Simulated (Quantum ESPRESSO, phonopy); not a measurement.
## AgBr: gap against volume, fitted and tested on a withheld row

The database entry behind the starting cell differs from later determinations by our own check (about 0.6 % short of the room-temperature cell), so it need not match the best structure at ambient conditions.

System: AgBr, 1 Ag and 1 Br in the cell, space group Fm-3m. From the study “AgBr (Fm-3m): a volume series of phonon spectra”.

Method: DFT PBE, scalar-relativistic, plane waves, GBRV ultrasoft pseudopotentials (Quantum ESPRESSO 7.5). Settings shared by all rows: cutoff 40 Ry. Imaginary modes appear at V/V0 = 1.04, 1.06 and 1.085, so too few stable volumes remain for a free-energy fit. The printed pressures lie 0.60 GPa below −dE/dV of the same runs on average, in a series that spans 3.6 GPa: energy and stress disagree, as they do when the basis is incomplete, so the pressures are not converged, and volume, bulk modulus and expansion from the fit are rough. The supercell is small, so only a few wavevectors are exact.

Computed values, one withheld:

```tsv
volume (Å³/atom)	gap (eV)
24.113	0.675
24.605	?
25.097	0.690
25.59	0.699
26.082	0.710
26.697	0.724
```

**Question.** Choose a law, fit it, and give the withheld gap (volume = 24.605 Å³/atom).

**Law.** While the same band edges bound the gap, it moves smoothly with the deformation; a parabola in u = ln(V/25.59) holds the slope and its change. In symbols, E_g = c0 + c1 u + c2 u², with gap in eV.

**Fit.** Least squares on 5 rows gives c0 = 0.69927, c1 = 0.51245 and c2 = 1.74665.

```tsv
volume (Å³/atom)	u	computed	fit	computed − fit
24.113	-0.059451	0.675	0.6750	0.0000
25.097	-0.019453	0.690	0.6900	0.0000
25.59	0	0.699	0.6993	-0.0003
26.082	0.019044	0.710	0.7097	0.0003
26.697	0.04235	0.724	0.7241	-0.0001
```

The slope at u = 0 is 0.512 eV per unit of ln V, the volume deformation potential of the gap.

**Prediction.** At volume = 24.605 Å³/atom, u = -0.039252, so the law predicts 0.6818 eV. The computed value is 0.682 eV, within one unit of its last digit of the prediction. The row lies between fitted rows, so this is an interpolation. The miss is of the size of the rounding of the printed values.

Measured cost of this study's runs, whether or not they are used above (PBE, AgBr, cutoff 40 Ry), on shared hosts:

| program | run | atoms | k-mesh | supercell | hardware | runs | wall time |
| --- | --- | --- | --- | --- | --- | --- | --- |
| Quantum ESPRESSO's pw.x | SCF | 2 | 6×6×6 | – | 4 MPI ranks of Intel Xeon 6975P-C (Granite Rapids) | 1 | 2.7 s |
| Quantum ESPRESSO's pw.x | cell relaxation | 2 | 8×8×8 | – | 4 MPI ranks of Intel Xeon 6975P-C (Granite Rapids) | 1 | 13 s |
| Quantum ESPRESSO's pw.x | SCF | 2 | 8×8×8 | – | 4 MPI ranks of Intel Xeon 6975P-C (Granite Rapids) | 6 | 3.6 to 4.3 s each |
| Quantum ESPRESSO's ph.x | phonons by linear response | 2 | 8×8×8 | – | 4 MPI ranks of Intel Xeon 6975P-C (Granite Rapids) | 6 | 52 to 65 s each |
| Quantum ESPRESSO's pw.x | SCF | 16 in the unit cell | 3×3×3 | 2×2×2 | 2 MPI ranks of Intel Xeon 6975P-C (Granite Rapids) | 7 | 2.2 to 2.6 min each |

Each time is that of one step. Some steps read the files of earlier runs, which need not all be listed here.

[Logs are printed without paths, hosts, clocks, repeated set-up lines and the standing remarks that a program may print on its own settings, such as how far it seeks lower states.]

[Hosts, paths, dates, database ids (printed as entryN), source tags and the programs' standing remarks are cut or masked in the printed files.]

[A step with changed settings may run another functional than the one named; its input shows which.]
